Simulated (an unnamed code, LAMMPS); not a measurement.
## What a run on amorphous Si0.5Ge0.5 (400 atoms) costs

How does the wall time for amorphous Si0.5Ge0.5 (400 atoms) fall as threads are added?

Calculated with the unnamed code; Kohn-Sham DFT, PBE, PAW (set soft_2), plane waves.

Most raw output is cut from this account.

## 1. The structure

The cell holds 400 atoms: 200 Si and 200 Ge. Its edges and angles: a = 20.543 Å, b = 20.543 Å, c = 20.543 Å, α = 90.0°, β = 90.0°, γ = 90.0°. 400 atoms (200 Si, 200 Ge) placed at random at 3.86 g/cm³, melted at 3500 K for 10 ps at fixed volume with the Tersoff potential (Tersoff, Phys. Rev. B 39, 5566 (1989)). Quenched from 2700 K to 500 K at 50 K/ps and fixed volume, held 5 ps, then minimised at fixed cell.

Before any run, some limits are plain. The quench rate of 50 K/ps far exceeds what a furnace or splat quench reaches, so expect more defects and frozen-in strain than in a real sample. The starting topology of bonds comes from the classical model, and needn't be the one that DFT or experiment would give. Only the Γ point is sampled, in a cell whose shortest periodic width is 21 Å.

## 2. How the cell was made

A classical potential makes the cell.

This step: classical MD, Tersoff potential (Tersoff, Phys. Rev. B 39, 5566 (1989)) (LAMMPS 22 Jul 2025 - Update 4).

in.lmp reads:

```
# melt-quench of Si200Ge200
units metal
atom_style atomic
boundary p p p
region box block 0 20.5433 0 20.5433 0 20.5433
create_box 2 box
mass 1 28.0850   # Si
mass 2 72.6300   # Ge
create_atoms 1 random 200 251266 NULL overlap 2.01 maxtry 2000
create_atoms 2 random 200 251273 NULL overlap 2.01 maxtry 2000
pair_style tersoff
pair_coeff * * SiCGe.tersoff Si(D) Ge
neigh_modify delay 0 every 1 check yes
thermo_style custom step time temp pe press density
thermo_modify norm yes
timestep 0.001
thermo 100
min_style cg
minimize 1e-4 1e-4 200 2000
reset_timestep 0
velocity all create 3500 251267 mom yes dist gaussian
fix lim all nve/limit 0.05
fix lan all langevin 3500 3500 0.1 251268 zero yes
thermo 500
run 1000 post no
unfix lim
unfix lan
thermo 1666
fix md all nvt temp 3500 3500 0.1
run 10000 post no
unfix md
thermo 1000
fix md all nvt temp 3500 2700 0.1
run 3000 post no
# [... 13 lines left out ...]
thermo 2500
fix md all nvt temp 500 500 0.1
run 5000 post no
unfix md
thermo 100
min_style cg
minimize 0 1e-3 2000 20000
write_dump all custom glass.dump id type xs ys zs modify sort id
```

On the command line:

```bash
> lmp -in in.lmp -log none -nocite
```

## 3. Plane waves, all threads

The series starts on the most threads, and fewer follow.

input.yaml reads:

```yaml
crystal:
  lattice:
    - [20.5433, 0.0, 0.0]
    - [0.0, 20.5433, 0.0]
    - [0.0, 0.0, 20.5433]
  atoms:
    - { symbol: Si, position: [0.14017, 0.71563, 0.25208] }
    - { symbol: Si, position: [0.17044, 0.07098, 0.80203] }
    - { symbol: Si, position: [0.95246, 0.45547, 0.81242] }
    - { symbol: Si, position: [0.28118, 0.62024, 0.71621] }
    - { symbol: Si, position: [0.96419, 0.64502, 0.78442] }
    - { symbol: Si, position: [0.83679, 0.524, 0.46961] }
    - { symbol: Si, position: [0.3615, 0.3943, 0.76387] }
    - { symbol: Si, position: [0.86112, 0.52778, 0.67162] }
    - { symbol: Si, position: [0.56448, 0.99538, 0.34122] }
    - { symbol: Si, position: [0.79643, 0.88324, 0.72184] }
    - { symbol: Si, position: [0.22305, 0.08316, 0.20102] }
    - { symbol: Si, position: [0.7478, 0.38472, 0.67713] }
    - { symbol: Si, position: [0.17653, 0.42517, 0.91599] }
    - { symbol: Si, position: [0.86665, 0.006, 0.88194] }
    - { symbol: Si, position: [0.92813, 0.32361, 0.28576] }
    - { symbol: Si, position: [0.56219, 0.24014, 0.39929] }
    - { symbol: Si, position: [0.66694, 0.9891, 0.51819] }
    - { symbol: Si, position: [0.67322, 0.25379, 0.23735] }
    - { symbol: Si, position: [0.10902, 0.20048, 0.66686] }
    - { symbol: Si, position: [0.44764, 0.9539, 0.33622] }
    - { symbol: Si, position: [0.2437, 0.41681, 0.7505] }
    - { symbol: Si, position: [0.24607, 0.26536, 0.37071] }
    - { symbol: Si, position: [0.91572, 0.17648, 0.36372] }
    - { symbol: Si, position: [0.68602, 0.40576, 0.40988] }
    - { symbol: Si, position: [0.94855, 0.86232, 0.37247] }
    - { symbol: Si, position: [0.35006, 0.16873, 0.52071] }
    - { symbol: Si, position: [0.51915, 0.60314, 0.3993] }
    - { symbol: Si, position: [0.44895, 0.90994, 0.84465] }
    - { symbol: Si, position: [0.97626, 0.47189, 0.17571] }
    - { symbol: Si, position: [0.42788, 0.98199, 0.45398] }
    - { symbol: Si, position: [0.79393, 0.90801, 0.60727] }
    - { symbol: Si, position: [0.46547, 0.53866, 0.1314] }
    [... 362 atom lines left out ...]
    - { symbol: Ge, position: [0.06219, 0.87109, 0.18108] }
    - { symbol: Ge, position: [0.29035, 0.57449, 0.52078] }
    - { symbol: Ge, position: [0.24561, 0.23913, 0.7542] }
    - { symbol: Ge, position: [0.62918, 0.96809, 0.00935] }
    - { symbol: Ge, position: [0.39592, 0.24827, 0.60146] }
    - { symbol: Ge, position: [0.26558, 0.04743, 0.98445] }
kpoints:
  mp_grid: { grid: [1, 1, 1] }
hamiltonian:
  xc: pbe
scf:
  occupations: { method: gaussian, width: 0.05 }
output:
  forces: true
```

On the command line:

```bash
> dft run input.yaml --threads 56 --pin off --max-ram 81920MiB --backend cpu --events-out ev --progress --plain --runs-dir out
```

Elapsed: 3.1 min, on 56 threads of Arm Neoverse N1, host not shared; peak memory 32 GiB.

Numbers from this run:

* free energy: -986039.5451 eV
* free energy per atom: -2465.0989 eV/atom
* SCF cycles: 11
* r.m.s. force component: 0.2532 eV/Å
* longest force: 1.271 eV/Å
* Fermi energy: 7.268 eV

The r.m.s. force component of 0.25 eV/Å sets the scale for the differences below.

## 4. Plane waves, 32 threads

The same input is run on another number of threads.

input.yaml is that of step 3.

On the command line:

```bash
> dft run input.yaml --threads 32 --pin off --max-ram 81920MiB --backend cpu --events-out ev --progress --plain --runs-dir out
```

The job ended after 4.8 min (32 threads; peak memory 31 GiB; 2.5 h of CPU time).

On 32 threads the run takes 1.55 times as long as on 56, with the same forces.

## 5. Plane waves, 16 threads

input.yaml is that of step 4.

On the command line:

```bash
> dft run input.yaml --threads 16 --pin off --max-ram 81920MiB --backend cpu --events-out ev --progress --plain --runs-dir out
```

Wall time 9 min (16 threads); peak memory 30 GiB.

On 16 threads the run takes 2.90 times as long as on 56, with the same forces.

## 6. Support functions, all threads

The same test is made in the other basis, again starting from the most threads.

This step: Kohn-Sham DFT, PBE, PAW (set soft_2), localised support functions (medium) (unnamed code).

Edit input.yaml of step 5 so:

```diff
@@ -13,2 +13,5 @@
   occupations: { method: gaussian, width: 0.05 }
+  eigensolver: { kind: { support_functions: { accuracy: medium } } }
+  mixing: { beta: 0.4 }
+  max_iter: 150
 output:
```

On the command line:

```bash
> dft run input.yaml --threads 56 --pin off --max-ram 81920MiB --backend cpu --events-out ev --progress --plain --runs-dir out
```

The job ended after 3.2 min (56 threads; peak memory 12 GiB).

The program notes that the band table was not solved further than the SCF left it and it switched symmetry off.

Numbers from this run:

| Property | Result |
| --- | --- |
| free energy | -986039.8893 eV |
| free energy per atom | -2465.0997 eV/atom |
| SCF cycles | 15 |
| r.m.s. force component | 0.2532 eV/Å |
| longest force | 1.271 eV/Å |
| Fermi energy | 7.268 eV |
| levels partly filled by over 2 per cent | 9 |

The r.m.s. force component of 0.25 eV/Å sets the scale for the differences below.

## 7. Support functions, 32 threads

input.yaml is that of step 6.

On the command line:

```bash
> dft run input.yaml --threads 32 --pin off --max-ram 81920MiB --backend cpu --events-out ev --progress --plain --runs-dir out
```

Wall time 4.9 min (32 threads); peak memory 12 GiB.

It converged in 15 SCF cycles; the log is left out.

On 32 threads the run takes 1.55 times as long as on 56, with the same forces.

## 8. Support functions, 16 threads

input.yaml is that of step 7.

On the command line:

```bash
> dft run input.yaml --threads 16 --pin off --max-ram 81920MiB --backend cpu --events-out ev --progress --plain --runs-dir out
```

It took 7.8 min on 16 threads; peak memory 11 GiB.

On 16 threads the run takes 2.47 times as long as on 56, with the same forces.

## 9. Support functions, 8 threads

input.yaml is that of step 8.

On the command line:

```bash
> dft run input.yaml --threads 8 --pin off --max-ram 81920MiB --backend cpu --events-out ev --progress --plain --runs-dir out
```

Elapsed: 15 min, on 8 threads; peak memory 11 GiB.

On 8 threads the run takes 4.72 times as long as on 56, with the same forces.

## 10. Speed-up, plane waves

On Arm Neoverse N1, host not shared:

| threads | wall time (s) | speed-up over 16 threads | efficiency (%) | CPU time (s) | memory (GiB) |
| --- | --- | --- | --- | --- | --- |
| 16 | 538 | 1 | 100 | 8443 | 30 |
| 32 | 288 | 1.87 | 94 | 8846 | 31 |
| 56 | 186 | 2.90 | 83 | 9780 | 32 |

## 11. Speed-up, support functions

On Arm Neoverse N1, host not shared:

| threads | wall time (s) | speed-up over 8 threads | efficiency (%) | CPU time (s) | memory (GiB) |
| --- | --- | --- | --- | --- | --- |
| 8 | 897 | 1 | 100 | 6857 | 11 |
| 16 | 470 | 1.91 | 95 | 6919 | 11 |
| 32 | 295 | 3.05 | 76 | 7299 | 12 |
| 56 | 190 | 4.72 | 67 | 8068 | 12 |

## 12. Outcome

| Quantity | Value |
| --- | --- |
| free energy per atom | -2465.0989 eV/atom |
| r.m.s. force component | 0.2532 eV/Å |
| wall time of the 7 DFT runs | 48 min |

In words: With plane waves, 56 threads run 2.9 times as fast as 16, an efficiency of 83 %; a fit to Amdahl's form leaves about 42 s that more threads don't shorten. The forces don't change with the thread count. With support functions, 56 threads run 4.7 times as fast as 8, an efficiency of 67 %; a fit to Amdahl's form leaves about 77 s that more threads don't shorten. The forces don't change with the thread count.

What to keep in mind: The geometry was minimised with a classical potential after classical dynamics and isn't relaxed at this level: its force components are 0.25 eV/Å r.m.s.

[Logs are printed without paths, hosts, clocks, repeated set-up lines and the standing remarks that a program may print on its own settings, such as how far it seeks lower states.]

[Hosts, paths, dates, database ids (printed as entryN), source tags and the programs' standing remarks are cut or masked in the printed files.]
